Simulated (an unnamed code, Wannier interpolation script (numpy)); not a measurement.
**Strain and the Hall conductivities of LaHg**

Aim: follow the Hall conductivities of LaHg as the cell is strained.

Program: the unnamed code. Level of theory: PBE, plane waves, spinors with spin–orbit coupling; Wannier interpolation. Results are calculated unless marked as measured.

## (1) The structure

It takes space group Pm-3m (No. 221, cubic). Conventional cell: a = 3.864 Å, b = 3.864 Å, c = 3.864 Å, α = 90.00°, β = 90.00°, γ = 90.00°. Nearest to La lie 8 Hg at 3.35 Å. Hg has 8 La at 3.35 Å nearest. Farther neighbours are not listed.

The cell is taken from the Crystallography Open Database. 

## (2) Self-consistent run, the unnamed code

Without spin–orbit coupling the spin Hall conductivity of a non-magnetic crystal vanishes, so the run uses two-component states. It also sets the energy scale for the windows of the Wannier step. A path through the zone is solved too, as a test for the model.

Contents of input.yaml:

```yaml
crystal:
  lattice:
    - [3.864, 0.0, 0.0]
    - [0.0, 3.864, 0.0]
    - [0.0, 0.0, 3.864]
  atoms:
    - { symbol: La, position: [0.5, 0.5, 0.5] }
    - { symbol: Hg, position: [0.0, 0.0, 0.0] }
kpoints:
  mp_grid: { grid: [6, 6, 6] }
  band_path:
    path:
      - [0.0, 0.0, 0.0]
      - [0.0, 0.5, 0.0]
      - [0.5, 0.5, 0.0]
      - [0.0, 0.0, 0.0]
      - [0.5, 0.5, 0.5]
      - [0.0, 0.5, 0.0]
    npoints: 15
scf:
  occupations: { method: fermi_dirac, width: 0.05 }
  n_extra_bands: 37
  max_iter: 120
hamiltonian:
  xc: pbe
magnetization:
  noncollinear: true
  spin_orbit: true
output:
  write_bands: true
  eigenvalues: true
checkpoint:
  write: ck
```

Launch:

```sh
$ dft run input.yaml --threads 4 --pin off --max-ram 9216MiB --backend cpu --events-out ev --progress --plain --runs-dir out
```

Numbers of over 12 decimals in the logs are rounded to 6 here.

What it wrote:

```text
scf.n_extra_bands = 37 over 31 filled bands (N_el = 31.0): the run solves 68 bands
Engine: dft, x86_64-unknown-linux-gnu
Pseudopotentials: kind: paw_fr
Pseudopotential: La, paw_fr, valence charge 11, recommended cutoff 420 eV (normal), La.paw#standard-fr
Pseudopotential: Hg, paw_fr, valence charge 20, recommended cutoff 420 eV (normal), Hg.paw#standard-fr
Functional definition: PBE
[...]
k-point 0: bands = [... 27 lower, 7.2307, 13.5805, 13.5805, 13.5805, 13.5805, 14.9384, 14.9384, 14.9459, ... 33 higher]
  k-point 1: bands = [... 27 lower, 7.2324, 13.5465, 13.5465, 13.5501, 13.5501, 14.7648, 14.7648, 14.8750, ... 33 higher]
  k-point 2: bands = [... 27 lower, 8.1861, 12.2120, 12.2120, 13.4740, 13.4740, 14.5526, 14.5526, 14.8500, ... 33 higher]
  k-point 19: bands = [... 27 lower, 10.8929, 11.0861, 11.0861, 11.6543, 11.6543, 11.6543, 11.6543, 15.0574, ... 33 higher]
[key lines of the parts left out:]
SCF converged after 9 iterations
Magnetization: |M| = 0.0000 μB,  M = (+0.0000, +0.0000, +0.0000) μB
Free energy (F): -20110.593039 eV
Fermi energy:    13.613275 eV
```

Wall time 9.5 s (4 threads of Intel Xeon Platinum 8488C (Sapphire Rapids), shared host); peak memory 0.77 GiB.

This step gave:

- Fermi energy: 13.61 eV

The run, held to time reversal, converged; its Fermi energy lies at 13.61 eV on this program's zero.

## (3) The Wannier set

Hall sums need up to millions of k-points, far too many to solve directly. Wannier functions carry the Hamiltonian from a coarse mesh to any point. States in the frozen window are kept exactly on the mesh, and the wide outer window gives the s and p orbitals states to project on.

Trial orbitals: La 6s, La 6p, La 5d, La 4f, Hg 6s, Hg 6p and Hg 5d (50 spinor functions). The windows are counted from the Fermi energy of the run before: outer to 26.4 eV above it, frozen to 3.0 eV.

input.yaml, the sections that differ from step 2:

```yaml
kpoints:
  mp_grid: { grid: [6, 6, 6] }
checkpoint:
  read: ck
output:
  wannier:
    kmesh: [4, 4, 4]
    projections:
      - { species: La, l: s, shell: 6 }
      - { species: La, l: p, shell: 6 }
      - { species: La, l: d, shell: 5 }
      - { species: La, l: f, shell: 4 }
      - { species: Hg, l: s, shell: 6 }
      - { species: Hg, l: p, shell: 6 }
      - { species: Hg, l: d, shell: 5 }
    seedname: w
    disentanglement:
      window: [5.08, 40.06]
      frozen_window: [5.08, 16.61]
      conv_tol: 1.0e-07
      mix: 1.0
    minimise: true
    conv_tol: 1.0e-05
    max_iter: 1500
    write_tb: true
# crystal, scf, hamiltonian, magnetization: as in step 2
```

What it wrote:

```text
La: projections on atomic orbitals take those of the free atom [Kr 4d10] 4f0 5s2 5p6 5d1 6s2, of charge +0.00 (hamiltonian.pseudopotentials.projection_atoms); the dataset's partial waves leave at most 8.5e-6 of an orbital's norm unspanned inside its sphere
[...]
WARN: <dir> 5910 periodic images of 5136 elements of H(R) lie 4.88e-4 to 1.95e-3 Å beyond their element's nearest image, near the 9.77e-4 Å window within which an element is shared among its images; whether they share it moves the interpolated H(k) by 4.4e-2 eV (Frobenius norm, root mean square over the Brillouin zone); at the model's own mesh points H(k) does not change
[key lines of the parts left out:]
SCF converged after 2 iterations
Magnetization: |M| = 0.0000 μB,  M = (+0.0000, +0.0000, +0.0000) μB
Free energy (F): -20110.593039 eV
Fermi energy:    13.613287 eV
```

Elapsed: 15 s, on 4 threads; peak memory 0.85 GiB; 44 s of CPU time.

This step gave:

```
gauge-invariant spread                         : 49.60 Å²
total spread                                   : 61.94 Å²
line searches of the spread                    : 68
subspace iterations                            : 63
mean miss of frozen states between mesh points : 0.002087 eV
```

The run warns that some states missed the solver's threshold; the test on the path below shows whether that reached the model.

## (4) Sums over the zone

The spin Berry curvature peaks sharply where spin–orbit coupling splits states near the Fermi energy, so the sum is repeated on finer meshes, and a temperature smooths the occupation step.

A script picks the subspace from the projections, lowers the spread by a short descent, and takes spin and orbital operators from the orthonormalised projections. Pairs of states closer than 0.02 eV are damped in the spin and orbital sums (the key broadening serves the optics alone). Meshes are rounded to multiples of the Wannier mesh, and the results are averaged over the point group, which imposes its zeros and equalities. The tops of the windows are set anew from the energies on the Wannier mesh. The key l_leaves_out drops the listed p shells from the orbital operator. 

Contents of berry.in:

```
seed = w
model = projections
fermi_energy = 13.61327
temperature = 300
threads = 4
electrons = 15
meshes = 20 20 20  44 44 44  64 64 64
reduce_mesh = true
outer_window = 5.08 39.56
frozen_window = 5.08 16.61
subspace_iterations = 15
spread_steps = 150
start = atomic
l_leaves_out = 2 6  # p shells of the metals
broadening = 0.1
bands_file = bands.tsv
path = 0 0 0  0 0.5 0  0.5 0.5 0  0 0 0  0.5 0.5 0.5  0 0.5 0
check_window = 1.5
```

Launch:

```sh
$ python berry.py berry.in
```

What it wrote:

```text
Wannier interpolation of Berry-phase quantities

 bands 98, functions 50, k-points 64 (4 4 4), neighbours 6
 states in the outer window: 74 to 80; frozen: 30 to 36
 subspace: Omega_I = 50.4265 A^2 after 15 iterations; least singular value of the projections 6.36e-02; spread descent 150 steps; share on the trial orbitals 0.9907
 total spread 63.5281 A^2
   n      centre (A)                     spread (A^2)
   1    0.9390    2.0393    1.9889     1.9567
   2    2.9244    1.8244    1.8722     1.9530
   3    1.6804    2.1488    1.0445     1.8778
   4    2.1862    1.7021    2.8077     1.8710
   5    2.8350    2.1712    2.0724     1.8376
   6    1.0392    1.6868    1.7811     1.8310
[...]
sums are averaged over 96 operations of the point group (48 with time reversal)
 Fermi level of the model for 15 electrons at 300 K: 13.6072 eV (-6 meV from the typed one)

 bands on the path within 1.5 eV of the Fermi level: miss against the run's own, r.m.s. 10.9 meV, largest 46 meV (1576 levels)
 model ready after 28 s

 anomalous Hall conductivity at the Fermi level (S/cm)
   mesh            T = 0: yz          zx          xy    |  T: yz          zx          xy       seconds   points summed
   20   20   20          0.0         0.0         0.0  |         0.0         0.0         0.0      11.4      8000
   44   44   44          0.0         0.0         0.0  |         0.0         0.0         0.0       5.1      3584
   64   64   64          0.0         0.0         0.0  |         0.0         0.0         0.0      15.0     10560
 mesh 20 20 20: spin Hall z:xy x:yz y:zx     372.6     372.6     372.6; orbital    2355.6    2355.6    2355.6; Nernst   0.000   0.000   0.000
 mesh 44 44 44: spin Hall z:xy x:yz y:zx     351.5     351.5     351.5; orbital    2366.4    2366.4    2366.4; Nernst   0.000   0.000   0.000
 mesh 64 64 64: spin Hall z:xy x:yz y:zx     351.3     351.3     351.3; orbital    2367.3    2367.3    2367.3; Nernst   0.000   0.000   0.000
 largest part removed by the averaging on the shifted mesh 20 20 20 (noise of model and mesh): ahc 1, shc 14, ohc 26

 at the Fermi level, T = 300 K: states below 15.000, density of states 3.238 /eV a cell
[...]
plasma energies xx yy zz (eV):    4.347    4.347    4.347
[...]
spin Hall conductivity ((hbar/e) S/cm); rows current, columns field
   x         0.0        0.0        0.0
             0.0        0.0      351.3
             0.0     -351.3        0.0
   y         0.0        0.0     -351.3
             0.0        0.0        0.0
           351.3        0.0        0.0
   z         0.0      351.3        0.0
          -351.3        0.0        0.0
             0.0        0.0        0.0
 orbital (atom-centred) Hall conductivity ((hbar/e) S/cm); rows current, columns field
   x         0.0        0.0        0.0
             0.0        0.0     2367.3
             0.0    -2367.3        0.0
   y         0.0        0.0    -2367.3
             0.0        0.0        0.0
          2367.3        0.0        0.0
   z         0.0     2367.3        0.0
         -2367.3        0.0        0.0
             0.0        0.0        0.0
[...]
done after 59 s
```

The job ended after 60 s (4 threads; peak memory 0.48 GiB; 2.7 min of CPU time).

The model follows the run's bands within 1.5 eV of the Fermi energy to 11 meV r.m.s. and 46 meV at worst, inside the 50 and 400 meV that were set as limits.

On the meshes from coarse to fine the spin Hall component z:xy at 300 K reads 373, 352 and 351 (hbar/e) S/cm. The last step changes it by under 1 %, so at the Fermi energy the sum has settled for this model.

T = 300 K, mesh [64, 64, 64]. Table of spin Hall conductivity, z:xy = x:yz = y:zx by shift of the Fermi energy, zero at the neutral filling:

| shift of the Fermi energy (eV) | spin Hall conductivity, z:xy = x:yz = y:zx ((hbar/e) S/cm) |
| --- | --- |
| -1.50 | -37.1 |
| -1.40 | -41.9 |
| -1.30 | -39.5 |
| -1.20 | -28.8 |
| -1.10 | -10.2 |
| -1.00 | 16.7 |
| -0.90 | 45.1 |
| -0.80 | 66.6 |
| -0.65 | 90 |
| -0.55 | 103 |
| -0.45 | 117 |
| -0.35 | 134 |
| -0.25 | 159 |
| -0.15 | 214 |
| -0.05 | 338 |
| 0.00 | 351 |
| 0.05 | 295 |
| 0.15 | 134 |
| 0.25 | -47.6 |
| 0.35 | -90.6 |
| 0.45 | -22.4 |
| 0.55 | 14.4 |
| 0.65 | -56.9 |
| 0.80 | -289 |
| 0.90 | -519 |
| 1.00 | -318 |
| 1.10 | 159 |
| 1.20 | 358 |
| 1.30 | 273 |
| 1.40 | 48.9 |
| 1.50 | -790 |

## (5) SCF on spinors, the unnamed code

The cell is changed (volume strain -0.060, counted from the unstrained cell), and the chain is run anew.

The cell differs from the one that the last finished run ended in (a 3.864 → 3.785 Å, b 3.864 → 3.785 Å, c 3.864 → 3.785 Å).

input.yaml, the sections that differ from step 3:

```yaml
crystal:
  lattice:
    - [3.78512072, 0.0, 0.0]
    - [0.0, 3.78512072, 0.0]
    - [0.0, 0.0, 3.78512072]
  atoms:
    - { symbol: La, position: [0.5, 0.5, 0.5] }
    - { symbol: Hg, position: [0.0, 0.0, 0.0] }
kpoints:
  mp_grid: { grid: [6, 6, 6] }
  band_path:
    path:
      - [0.0, 0.0, 0.0]
      - [0.0, 0.5, 0.0]
      - [0.5, 0.5, 0.0]
      - [0.0, 0.0, 0.0]
      - [0.5, 0.5, 0.5]
      - [0.0, 0.5, 0.0]
    npoints: 15
output:
  write_bands: true
  eigenvalues: true
checkpoint:
  write: ck
# scf, hamiltonian, magnetization: as in step 3
```

Launch:

```sh
$ dft run input.yaml --threads 4 --pin off --max-ram 9216MiB --backend cpu --events-out ev --progress --plain --runs-dir out
```

What it wrote:

```text
[...]
Crystal: 2 atoms, lattice volume = 54.230 Å³
Basis set: ecut = 420 eV, 1045 PW (Γ)
Bands: 68, of which v1, the nominal top of the filled ones, is band 31 counted from 1 (30 counted from 0)
Symmetry: 48 space group operations + 48 with time reversal
[...]
k-points: 20 of 216
Projection manifold: j_resolved (fully-relativistic pseudo-atomic orbitals)
[...]
k-point 0: bands = [... 27 lower, 8.1220, 14.6053, 14.6053, 14.6053, 14.6053, 16.0816, 16.0816, 16.1288, ... 33 higher]
  k-point 1: bands = [... 27 lower, 8.1269, 14.5522, 14.5522, 14.6103, 14.6103, 15.8910, 15.8910, 16.0254, ... 33 higher]
  k-point 2: bands = [... 27 lower, 9.1210, 13.2539, 13.2539, 14.4400, 14.4400, 15.6071, 15.6071, 15.9509, ... 33 higher]
  k-point 19: bands = [... 27 lower, 11.8815, 11.9276, 11.9276, 12.4943, 12.4943, 12.4943, 12.4943, 16.2588, ... 33 higher]
[key lines of the parts left out:]
SCF converged after 8 iterations
Magnetization: |M| = 0.0000 μB,  M = (+0.0000, +0.0000, +0.0000) μB
Free energy (F): -20110.516432 eV
Fermi energy:    14.642609 eV
```

Elapsed: 8.1 s, on 4 threads; peak memory 0.76 GiB.

Numbers from this step:

```
Fermi energy : 14.64 eV
```

The run, held to time reversal, converged; its Fermi energy lies at 14.64 eV on this program's zero.

## (6) The Wannier set

The Wannier step is made anew for this run.

Trial orbitals: La 6s, La 6p, La 5d, La 4f, Hg 6s, Hg 6p and Hg 5d (50 spinor functions). The windows are counted from the Fermi energy of the run before: outer to 27.6 eV above it, frozen to 3.0 eV.

input.yaml, the sections that differ from step 5:

```yaml
kpoints:
  mp_grid: { grid: [6, 6, 6] }
checkpoint:
  read: ck
output:
  wannier:
    kmesh: [4, 4, 4]
    projections:
      - { species: La, l: s, shell: 6 }
      - { species: La, l: p, shell: 6 }
      - { species: La, l: d, shell: 5 }
      - { species: La, l: f, shell: 4 }
      - { species: Hg, l: s, shell: 6 }
      - { species: Hg, l: p, shell: 6 }
      - { species: Hg, l: d, shell: 5 }
    seedname: w
    disentanglement: { window: [5.93, 42.21], frozen_window: [5.93, 17.64] }
# crystal, scf, hamiltonian, magnetization: as in step 5
```

What it wrote:

```text
[...]
Crystal: 2 atoms, lattice volume = 54.230 Å³
Basis set: ecut = 420 eV, 1045 PW (Γ)
Bands: 68, of which v1, the nominal top of the filled ones, is band 31 counted from 1 (30 counted from 0)
Symmetry: 48 space group operations + 48 with time reversal
[...]
k-points: 20 of 216
Projection manifold: j_resolved (fully-relativistic pseudo-atomic orbitals)
[...]
k-point 0: bands = [... 27 lower, 8.1220, 14.6053, 14.6053, 14.6053, 14.6053, 16.0817, 16.0817, 16.1289, ... 33 higher]
  k-point 1: bands = [... 27 lower, 8.1268, 14.5523, 14.5523, 14.6103, 14.6103, 15.8910, 15.8910, 16.0255, ... 33 higher]
  k-point 2: bands = [... 27 lower, 9.1210, 13.2539, 13.2539, 14.4400, 14.4400, 15.6071, 15.6071, 15.9510, ... 33 higher]
  k-point 19: bands = [... 27 lower, 11.8815, 11.9276, 11.9276, 12.4943, 12.4943, 12.4943, 12.4943, 16.2590, ... 33 higher]
[key lines of the parts left out:]
SCF converged after 2 iterations
Magnetization: |M| = 0.0000 μB,  M = (+0.0000, +0.0000, +0.0000) μB
Free energy (F): -20110.516432 eV
Fermi energy:    14.642626 eV
```

The job ended after 9.8 s (4 threads; peak memory 0.82 GiB).

The run warns that some states missed the solver's threshold; the test on the path below shows whether that reached the model.

The run wrote the overlaps, projections and energies for the next step.

## (7) Sums over the zone

The script again builds its own model from the overlaps and sums it.

Contents of berry.in:

```
seed = w
model = projections
fermi_energy = 14.64261
temperature = 300
threads = 4
electrons = 15
meshes = 20 20 20  44 44 44  68 68 68
reduce_mesh = true
outer_window = 5.93 41.74
frozen_window = 5.93 17.64
subspace_iterations = 15
spread_steps = 150
start = atomic
broadening = 0.1
bands_file = bands.tsv
path = 0 0 0  0 0.5 0  0.5 0.5 0  0 0 0  0.5 0.5 0.5  0 0.5 0
check_window = 1.5
```

Launch:

```sh
$ python berry.py berry.in
```

What it wrote:

```text
Wannier interpolation of Berry-phase quantities

 bands 98, functions 50, k-points 64 (4 4 4), neighbours 6
 states in the outer window: 74 to 80; frozen: 30 to 36
 subspace: Omega_I = 49.6716 A^2 after 15 iterations; least singular value of the projections 5.61e-02; spread descent 150 steps; share on the trial orbitals 0.9898
 total spread 62.4935 A^2
   n      centre (A)                     spread (A^2)
   1    2.8715    1.9994    1.9539     1.9174
   2    1.9903    2.8742    1.9477     1.9259
   3    2.1612    2.0935    1.0356     1.8357
   4    2.1231    2.1384    1.0352     1.8358
   5    1.0256    2.1167    2.0715     1.7919
   6    1.0228    2.1568    2.0339     1.8006
[...]
sums are averaged over 96 operations of the point group (48 with time reversal)
 Fermi level of the model for 15 electrons at 300 K: 14.6291 eV (-14 meV from the typed one)

 bands on the path within 1.5 eV of the Fermi level: miss against the run's own, r.m.s. 15.1 meV, largest 68 meV (1114 levels)
 model ready after 29 s

 anomalous Hall conductivity at the Fermi level (S/cm)
   mesh            T = 0: yz          zx          xy    |  T: yz          zx          xy       seconds   points summed
   20   20   20          0.0         0.0         0.0  |         0.0         0.0         0.0      11.7      8000
   44   44   44          0.0         0.0         0.0  |         0.0         0.0         0.0       5.3      3584
   68   68   68          0.0         0.0         0.0  |         0.0         0.0         0.0      15.4     10560
 mesh 20 20 20: spin Hall z:xy x:yz y:zx     369.4     369.4     369.4; orbital    2502.7    2502.7    2502.7; Nernst   0.000   0.000   0.000
 mesh 44 44 44: spin Hall z:xy x:yz y:zx     416.4     416.4     416.4; orbital    2505.0    2505.0    2505.0; Nernst   0.000   0.000   0.000
 mesh 68 68 68: spin Hall z:xy x:yz y:zx     418.2     418.2     418.2; orbital    2505.6    2505.6    2505.6; Nernst   0.000   0.000   0.000
 largest part removed by the averaging on the shifted mesh 20 20 20 (noise of model and mesh): ahc 7, shc 27, ohc 51

 at the Fermi level, T = 300 K: states below 15.001, density of states 2.975 /eV a cell
[...]
plasma energies xx yy zz (eV):    4.726    4.726    4.726
[...]
spin Hall conductivity ((hbar/e) S/cm); rows current, columns field
   x         0.0        0.0        0.0
             0.0        0.0      418.2
             0.0     -418.2        0.0
   y         0.0        0.0     -418.2
             0.0        0.0        0.0
           418.2        0.0        0.0
   z         0.0      418.2        0.0
          -418.2        0.0        0.0
             0.0        0.0        0.0
 orbital (atom-centred) Hall conductivity ((hbar/e) S/cm); rows current, columns field
   x         0.0        0.0        0.0
             0.0        0.0     2505.6
             0.0    -2505.6        0.0
   y         0.0        0.0    -2505.6
             0.0        0.0        0.0
          2505.6        0.0        0.0
   z         0.0     2505.6        0.0
         -2505.6        0.0        0.0
             0.0        0.0        0.0
[...]
done after 62 s
```

The job ended after 62 s (4 threads; peak memory 0.48 GiB; 2.8 min of CPU time).

The model follows the run's bands within 1.5 eV of the Fermi energy to 15 meV r.m.s. and 68 meV at worst, inside the 50 and 400 meV that were set as limits.

On the meshes from coarse to fine the spin Hall component z:xy at 300 K reads 369, 416 and 418 (hbar/e) S/cm. The last step changes it by under 1 %.

[end of part 1 of 2]

[Logs and program files are shortened in this print: banners, set-up blocks, solver, clock and traceback lines can be left out without a mark of their own.]

[Logs are printed without paths, hosts, clocks, repeated set-up lines and the standing remarks that a program may print on its own settings, such as how far it seeks lower states.]

[Hosts, paths, dates, database ids (printed as entryN), source tags and the programs' standing remarks are cut or masked in the printed files.]

[Where a cell is said to come from a database of computed structures, the database is the Materials Project.]

[Lattice constants of own cells that a recipe calls measured were typed without a cited source.]
